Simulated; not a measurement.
# How little is enough? Convergence of the optics of PbI2

Which mesh, basis and number of bands does the spectrum of PbI2 need?

Calculated with an electronic-structure code; DFT, PBE, plane-wave PAW, default files, scalar-relativistic, independent-particle optical response without local fields.

In doubt: the program warns that the response may not be converged on this k-mesh (in some of the runs), which bears on dielectric and field responses.

**1. Starting point**

The structure is trigonal, space group P-3m1 (No. 164). Conventional cell: a = 4.555 Å, b = 4.555 Å, c = 6.977 Å, α = 90.00°, β = 90.00°, γ = 120.00°. Nearest to Pb lie 6 I at 3.21 Å. I has 3 Pb at 3.21 Å nearest. Farther neighbours and most contacts between anions are not listed.

**2. Ground state and bands**

First the ground state: is it a metal or has it a gap?

input.yaml reads:

```yaml
crystal:
  lattice:
    - [4.555, 0.0, 0.0]
    - [-2.2775, 3.9447457142, 0.0]
    - [0.0, 0.0, 6.977]
  atoms:
    - { symbol: Pb, position: [0.0, 0.0, 0.0] }
    - { symbol: I, position: [0.6666666667, 0.3333333333, 0.735] }
    - { symbol: I, position: [0.3333333333, 0.6666666667, 0.265] }
kpoints:
  mp_grid: { grid: [6, 6, 4] }
  band_path:
    path:
      - [[0.0, 0.0, 0.0], [0.5, 0.0, 0.0], [0.33333333, 0.33333333, 0.0], [0.0, 0.0, 0.0], [0.0, 0.0, 0.5], [0.5, 0.0, 0.5], [0.33333333, 0.33333333, 0.5], [0.0, 0.0, 0.5]]
      - [[0.5, 0.0, 0.5], [0.5, 0.0, 0.0]]
      - [[0.33333333, 0.33333333, 0.0], [0.33333333, 0.33333333, 0.5]]
    npoints: 5
scf:
  occupations: { method: fermi_dirac, width: 0.05 }
  n_extra_bands: 7
hamiltonian:
  xc: pbe
  pseudopotentials: { kind: paw }
output:
  forces: true
  stress: true
  populations: true
  write_bands: true
```

Started as:

```
> dft run input.yaml --threads 4 --pin off --max-ram 8192MiB --backend cpu --events-out ev --progress --plain --runs-dir out
```

Output:

```text
[...]
Crystal: 3 atoms, lattice volume = 125.365 Å³
Basis set: ecut = 420 eV, 2453 PW (Γ), exchange–correlation on 64×64×96 points (8 copies of the dense FFT grid, shifted against one another)
Bands: 31, of which v1, the nominal top of the filled ones, is band 24 counted from 1 (23 counted from 0)
[...]
Space group: P-3m1 (ITA 164), of the structure as read, at distance tolerance 5.0e-5 Å
k-points: 24 of 144
[...]
preconditioner: auto → Resta (q_TF=auto, 2.325 Å⁻¹)  ε∞=2.5  [insulator: Δε(μ)=2.218 eV  Ē_g=14.413 eV  σ=0.050 eV  W_gap=1.00  n_scr=22 (ndim 8)  ℏωp=17.5 eV  f_vac=0.121  D(μ)=0.00/eV (n_scr^D=0)  ε∞_Penn≈2.5]
[...]
SCF 1 converged in 7 iterations: F = -26934.181339 eV  dr2 = 5.30e-8
[...]
SCF converged after 7 iterations
Free energy (F): -26934.181339 eV
[...]
Fermi energy:    6.293002 eV
[...]
```

Run time: 3.1 s. Hardware: 4 threads of Arm Neoverse V1, shared host; peak memory 0.46 GiB; 11 s of CPU time.

There is a gap, 2.22 eV on the path, so no carriers' term is needed. The cell is left with a pressure of 1.8 GPa and forces up to 0.17 eV/Å, as it stands unrelaxed at this level.

**3. Spectrum**

The spectrum is a sum over vertical transitions between filled and empty bands at the fixed density, so many empty bands are needed.

input.yaml, the sections that differ from step 2:

```yaml
kpoints:
  mp_grid: { grid: [6, 6, 4] }
scf:
  occupations: { method: fixed }
output:
  optics:
    e_range: [0, 15]
    de: 0.05
    sigma: 0.15
    nscf_kmesh: { grid: [9, 9, 5] }
    bands: { spectra_wanted_up_to: 15 }
# crystal, hamiltonian: as in step 2
```

Output:

```text
[...]
Crystal: 3 atoms, lattice volume = 125.365 Å³
Basis set: ecut = 420 eV, 2453 PW (Γ)
Bands: 29, of which v1, the nominal top of the filled ones, is band 24 counted from 1 (23 counted from 0)
[...]
k-points: 24 of 144
[...]
SCF 1 converged in 10 iterations: F = -26934.181350 eV  dr2 = 7.15e-13
[...]
SCF converged after 10 iterations
Free energy (F): -26934.181350 eV
[...]
Fermi energy:    5.162561 eV
[...]
(head of the table of spectra)
# eps_inf(xx yy zz) = 7.327006 7.327006 6.943443
# eps_inf_bands = all
# eps_inf_summed_bands(xx yy zz) = 7.244013 7.244013 6.860519
# eps_inf_completed(xx yy zz) = 7.327006 7.327006 6.943443
# k_sum = mesh_cells
# eps2_relative_error = 0.0013
# eps_inf_relative_error = 0.0037
# f_sum_n_eff(xx yy zz) = 29.319103 29.319103 29.255571 of n_electrons = 48.000000
# f_sum_n_eff_momentum_only(xx yy zz) = 18.351334 18.351334 18.332057
# n_bands = 64
# n_bands_set_by = photon_energy
# valid_up_to_ev = 22.324316
# evaluated_top_ev = 69.350000
# all_electron_strengths = true
# band_completion = completed
# lanczos_steps = 8
# wanted_up_to_ev = 15.000000
# change_inside_cells = 0.0005 (estimated)
```

The job ended after 60 s (4 threads; peak memory 1.5 GiB; 3.9 min of CPU time).

Table of Im ε by photon energy; read off at these points:

| photon energy (eV) | E ∥ x or y | E ∥ z |
| --- | --- | --- |
| 1.50 | 0 | 0 |
| 2.00 | 3.7e-5 | 0.00275 |
| 2.50 | 0.114 | 0.479 |
| 3.00 | 2.72 | 2.00 |
| 3.50 | 17.2 | 7.88 |
| 4.00 | 18.1 | 16.7 |
| 4.15 | 18.8 | 19.7 |
| 4.30 | 18.0 | 21.6 |
| 4.50 | 13.1 | 19.0 |
| 5.00 | 6.26 | 9.35 |
| 5.50 | 2.95 | 3.35 |
| 6.00 | 1.95 | 1.67 |
| 6.50 | 1.86 | 0.424 |
| 7.00 | 1.60 | 1.01 |
| 7.50 | 5.48 | 3.17 |
| 7.65 | 6.06 | 4.97 |
| 7.70 | 5.98 | 5.15 |
| 8.00 | 3.69 | 4.31 |
| 8.50 | 2.94 | 4.63 |
| 9.00 | 2.73 | 3.12 |
| 9.50 | 2.29 | 3.14 |
| 10.00 | 2.37 | 2.99 |
| 10.50 | 2.33 | 2.59 |
| 11.00 | 2.30 | 1.95 |
| 11.50 | 1.78 | 1.51 |
| 12.00 | 1.20 | 1.23 |
| 12.50 | 0.798 | 0.701 |
| 13.00 | 0.641 | 0.625 |
| 13.50 | 0.578 | 0.557 |
| 14.00 | 0.543 | 0.476 |
| 14.50 | 0.526 | 0.542 |
| 15.00 | 0.595 | 0.552 |

**4. K-mesh of the sum at mesh points**

A plain sum over mesh points converges slowly, because sharp features of the joint density of states are sampled at few places.

input.yaml: that of step 3 with these lines changed.

```diff
@@ -21,3 +21,4 @@
     sigma: 0.15
-    nscf_kmesh: { grid: [9, 9, 5] }
+    nscf_kmesh: { grid: [4, 4, 2] }
+    kdotp_interpolation: "off"
     bands: { spectra_wanted_up_to: 15 }
```

The other runs of the series differ from it in this setting alone.

| k-mesh of the sum at mesh points | electronic dielectric constant ε∞, mean over x, y and z (by symmetry where fewer were run) | against the last (%) | curve against the last (%) | time | memory (GiB) |
| --- | --- | --- | --- | --- | --- |
| 4×4×2 | 7.399 | +2.77 | 25.8 | 5.1 s | 0.43 |
| 5×5×3 | 7.27 | +0.97 | 23.1 | 6.1 s | 0.45 |
| 6×6×4 | 7.229 | +0.39 | 13.1 | 8.9 s | 0.54 |
| 8×8×5 | 7.204 | +0.05 | 8.6 | 13 s | 0.67 |
| 11×11×7 | 7.201 | +0.00 | 4.5 | 25 s | 1.1 |
| 15×15×9 | 7.2 | +0.00 | 0.0 | 53 s | 2.1 |

The curve's departure is the area between Im ε of a run and of the last, over the area under the last, as far as both reach. Times are for 4 threads of Arm Neoverse V1, shared host.

The Im ε, E ∥ x or y has structure finer than the step of the table below, so its rows give means over 0.5 eV, whole bins alone (the curve runs from 0 to 15 eV). Peaks (eV: height): 4×4×2 3.55: 28.2, 4.15: 20.6, 7.60: 9.43; 8×8×5 3.55: 18.6, 4.10: 19.6, 7.60: 6.36; 15×15×9 3.80: 19.1, 7.65: 6.17.

The runs together, line E ∥ x or y. Im ε, E ∥ x or y against photon energy; means over each step:

| photon energy (eV) | 4×4×2 | 8×8×5 | 15×15×9 |
| --- | --- | --- | --- |
| 2.0 | 0 | 0 | 7.9e-4 |
| 2.5 | 0.0509 | 0.239 | 0.211 |
| 3.0 | 5.91 | 3.17 | 3.23 |
| 3.5 | 18.1 | 16.1 | 15.6 |
| 4.0 | 16.5 | 17.5 | 18.4 |
| 4.5 | 12.9 | 14.0 | 13.3 |
| 5.0 | 4.92 | 5.98 | 6.16 |
| 5.5 | 3.51 | 3.05 | 3.15 |
| 6.0 | 1.03 | 2.13 | 1.96 |
| 6.5 | 2.06 | 1.73 | 1.86 |
| 7.0 | 2.94 | 2.13 | 1.96 |
| 7.5 | 6.19 | 5.09 | 5.15 |
| 8.0 | 2.56 | 3.94 | 3.95 |
| 8.5 | 3.01 | 2.82 | 2.99 |
| 9.0 | 3.39 | 2.94 | 2.74 |
| 9.5 | 1.71 | 2.24 | 2.33 |
| 10.0 | 2.50 | 2.42 | 2.36 |
| 10.5 | 2.04 | 2.28 | 2.38 |
| 11.0 | 2.31 | 2.36 | 2.29 |
| 11.5 | 2.16 | 1.74 | 1.78 |
| 12.0 | 1.30 | 1.22 | 1.20 |
| 12.5 | 0.556 | 0.804 | 0.822 |
| 13.0 | 0.821 | 0.673 | 0.642 |
| 13.5 | 0.616 | 0.568 | 0.580 |
| 14.0 | 0.562 | 0.539 | 0.530 |
| 14.5 | 0.365 | 0.510 | 0.546 |

From 5×5×3 on, the result stays within 1 % of the last run, at 12 % of its time. The whole curve is within 5 % from 11×11×7 on.

**5. K-mesh with k·p interpolation**

Interpolation inside the mesh's cells should converge on much coarser meshes.

input.yaml: that of step 4 with these lines changed.

```diff
@@ -21,4 +21,3 @@
     sigma: 0.15
-    nscf_kmesh: { grid: [4, 4, 2] }
-    kdotp_interpolation: "off"
+    nscf_kmesh: { grid: [3, 3, 2] }
     bands: { spectra_wanted_up_to: 15 }
```

The other runs of the series differ from it in this setting alone.

| k-mesh with k·p interpolation | electronic dielectric constant ε∞, mean over x, y and z (by symmetry where fewer were run) | against the last (%) | main peak (eV) | curve against the last (%) | time | memory (GiB) |
| --- | --- | --- | --- | --- | --- | --- |
| 3×3×2 | 7.199 | -0.01 | 4.16 | 0.3 | 13 s | 0.74 |
| 6×6×3 | 7.2 | +0.01 | 4.17 | 0.0 | 48 s | 0.95 |
| 6×6×4 | 7.2 | +0.01 | 4.17 | 0.0 | 62 s | 1.2 |
| 9×9×5 | 7.199 | -0.01 | 4.17 | 0.1 | 60 s | 1.5 |
| 12×12×7 | 7.2 | +0.00 | 4.17 | 0.0 | 1.8 min | 2.3 |

Times are for 4 threads of Arm Neoverse V1, shared host.

The runs together, line E ∥ x or y. Im ε, E ∥ x or y against photon energy; read off at these points:

| photon energy (eV) | 3×3×2 | 6×6×4 = 12×12×7 |
| --- | --- | --- |
| 2.00 | 4.8e-5 | 3.5e-5 |
| 2.50 | 0.116 | 0.113 |
| 3.00 | 2.73 | 2.72 |
| 3.50 | 17.2 | 17.3 |
| 4.00 | 18.1 | 18.1 |
| 4.15 | 18.8 | 18.8 |
| 4.50 | 13.1 | 13.1 |
| 5.00 | 6.30 | 6.25 |
| 5.50 | 2.96 | 2.95 |
| 6.00 | 1.95 | 1.95 |
| 6.50 | 1.86 | 1.86 |
| 7.00 | 1.61 | 1.60 |
| 7.50 | 5.48 | 5.48 |
| 7.65 | 6.06 | 6.06 |
| 8.00 | 3.69 | 3.69 |
| 8.50 | 2.95 | 2.94 |
| 9.00 | 2.74 | 2.73 |
| 9.50 | 2.30 | 2.29 |
| 10.00 | 2.37 | 2.37 |
| 10.50 | 2.33 | 2.33 |
| 11.00 | 2.31 | 2.31 |
| 11.50 | 1.79 | 1.78 |
| 12.00 | 1.21 | 1.21 |
| 12.50 | 0.802 | 0.798 |
| 13.00 | 0.643 | 0.642 |
| 13.50 | 0.584 | 0.578 |
| 14.00 | 0.542 | 0.543 |
| 14.50 | 0.525 | 0.526 |
| 15.00 | 0.599 | 0.595 |

Even the cheapest run, 3×3×2, lies within 1 % of the last. The whole curve is within 5 % from 3×3×2 on.

**6. Number of bands**

Each empty band adds transitions at higher energy and a little to the static response.

input.yaml: that of step 5 with these lines changed.

```diff
@@ -21,3 +21,3 @@
     sigma: 0.15
-    nscf_kmesh: { grid: [3, 3, 2] }
-    bands: { spectra_wanted_up_to: 15 }
+    nscf_kmesh: { grid: [9, 9, 5] }
+    bands: { spectra_wanted_up_to: 6 }
```

The other runs of the series differ from it in this setting alone.

| number of bands | ε∞ from the summed bands alone | against the last (%) | main peak (eV) | time | memory (GiB) |
| --- | --- | --- | --- | --- | --- |
| 38 bands | 6.99 | -2.80 | 4.17 | 37 s | 1.1 |
| 49 bands | 7.074 | -1.63 | 4.17 | 50 s | 1.3 |
| 64 bands | 7.116 | -1.04 | 4.17 | 60 s | 1.5 |
| 99 bands | 7.171 | -0.28 | 4.17 | 85 s | 1.9 |
| 146 bands | 7.191 | +0.00 | 4.17 | 2.2 min | 2.4 |

Times are for 4 threads of Arm Neoverse V1, shared host.

The runs together, line E ∥ x or y. Table of Im ε, E ∥ x or y, 38 bands = 64 bands = 146 bands by photon energy; read off at these points:

| photon energy (eV) | Im ε, E ∥ x or y, 38 bands = 64 bands = 146 bands |
| --- | --- |
| 2.00 | 3.7e-5 |
| 2.20 | 0.00341 |
| 2.40 | 0.0462 |
| 2.60 | 0.261 |
| 2.80 | 1.09 |
| 3.00 | 2.72 |
| 3.20 | 6.41 |
| 3.40 | 14.2 |
| 3.60 | 18.3 |
| 3.80 | 18.4 |
| 4.00 | 18.1 |
| 4.15 | 18.8 |
| 4.20 | 18.8 |
| 4.40 | 16 |
| 4.60 | 10.4 |
| 4.80 | 7.44 |
| 5.00 | 6.27 |
| 5.20 | 5.07 |
| 5.40 | 3.67 |
| 5.60 | 2.47 |
| 5.80 | 2.06 |
| 6.00 | 1.95 |
| 6.20 | 1.92 |

From 99 bands on, the result stays within 1 % of the last run, at 65 % of its time. With the program's estimate for the higher bands added, the runs give 7.199 to 7.200, so the estimate removes most of this error.

**7. Basis size**

The basis has to describe filled and empty states alike.

input.yaml: that of step 6 with these lines changed.

```diff
@@ -16,2 +16,4 @@
   pseudopotentials: { kind: paw }
+basis:
+  ecutwfc: 230.0
 output:
@@ -22,2 +24,2 @@
     nscf_kmesh: { grid: [9, 9, 5] }
-    bands: { spectra_wanted_up_to: 6 }
+    bands: { spectra_wanted_up_to: 15 }
```

The other runs of the series differ from it in this setting alone.

| basis size | electronic dielectric constant ε∞, mean over x, y and z (by symmetry where fewer were run) | against the last (%) | main peak (eV) | curve against the last (%) | time | memory (GiB) |
| --- | --- | --- | --- | --- | --- | --- |
| 230 eV | 6.994 | -2.85 | 4.24 | 5.6 | 35 s | 1.1 |
| 290 eV | 7.183 | -0.22 | 4.17 | 0.5 | 41 s | 1.2 |
| 360 eV | 7.199 | -0.00 | 4.17 | 0.0 | 51 s | 1.4 |
| 420 eV | 7.199 | -0.00 | 4.17 | 0.0 | 60 s | 1.5 |
| 520 eV | 7.199 | +0.00 | 4.17 | 0.0 | 71 s | 1.8 |
| 670 eV | 7.199 | +0.00 | 4.17 | 0.0 | 95 s | 1.7 |

Times are for 4 threads of Arm Neoverse V1, shared host.

From 290 eV on, the result stays within 1 % of the last run, at 43 % of its time. The whole curve is within 5 % from 290 eV on.

**8. K-mesh of the static perturbation run**

This series holds local fields and the functional's kernel, unlike the sums above. Perturbation theory needs no empty bands, but the field response converges with the mesh more slowly than the energy.

input.yaml, the sections that differ from step 7:

```yaml
kpoints:
  mp_grid: { grid: [3, 3, 2] }
dielectric:
  field_mesh: kpoints
# crystal, scf, hamiltonian: as in step 7
# basis: removed
# output: removed
```

The other runs of the series differ from it in this setting alone.

| k-mesh of the static perturbation run | electronic dielectric constant ε∞, mean over x, y and z (by symmetry where fewer were run) | against the last (%) | time | memory (GiB) |
| --- | --- | --- | --- | --- |
| 3×3×2 | 5.667 | -7.51 | 5.8 s | 0.49 |
| 4×4×3 | 5.933 | -3.17 | 12 s | 0.58 |
| 6×6×4 | 6.089 | -0.62 | 31 s | 0.89 |
| 8×8×5 | 6.127 | +0.00 | 61 s | 1.4 |

Times are for 4 threads of Arm Neoverse V1, shared host.

From 6×6×4 on, the result stays within 1 % of the last run, at 51 % of its time.

**9. Results**

```yaml
k_mesh_of_the_sum_at_mesh_points: 5×5×3 (7.270, 6.1 s)
k_mesh_with_k_p_interpolation: 3×3×2 (7.199, 13 s)
number_of_bands: 99 bands (7.171, 85 s)
basis_size: 290 eV (7.183, 41 s)
k_mesh_of_the_static_perturbation_run: 6×6×4 (6.089, 31 s)
```

In words: Settings that hold the static response within 1 %: k-mesh of the static perturbation run: 6×6×4; basis size: 290 eV; number of bands (summed bands alone): 99 bands; k-mesh of the sum at mesh points: 5×5×3; k-mesh with k·p interpolation: 3×3×2. The static response is most sensitive to the k-mesh of the static perturbation run, where the cheapest run is off by 7.5 %. For the whole curve within 5 %: k-mesh of the sum at mesh points: 11×11×7; k-mesh with k·p interpolation: 3×3×2; basis size: 290 eV. Converging each setting alone doesn't prove that they hold together. Convergence concerns the numerics only. In the base spectrum excitons and phonon-assisted transitions are missing, and so are local fields; PBE gaps are as a rule too small, which pulls the onset down and ε∞ up, while the missing spin-orbit coupling works the other way with such heavy atoms. In the base run ε includes the program's bounded estimate of what the bands above those summed add. Spin-orbit coupling is left out although heavy atoms are present.

[Logs are printed without paths, hosts, clocks, repeated set-up lines and the standing remarks that a program may print on its own settings, such as how far it seeks lower states.]

[Hosts, paths, dates, database ids (printed as entryN), source tags and the programs' standing remarks are cut or masked in the printed files.]
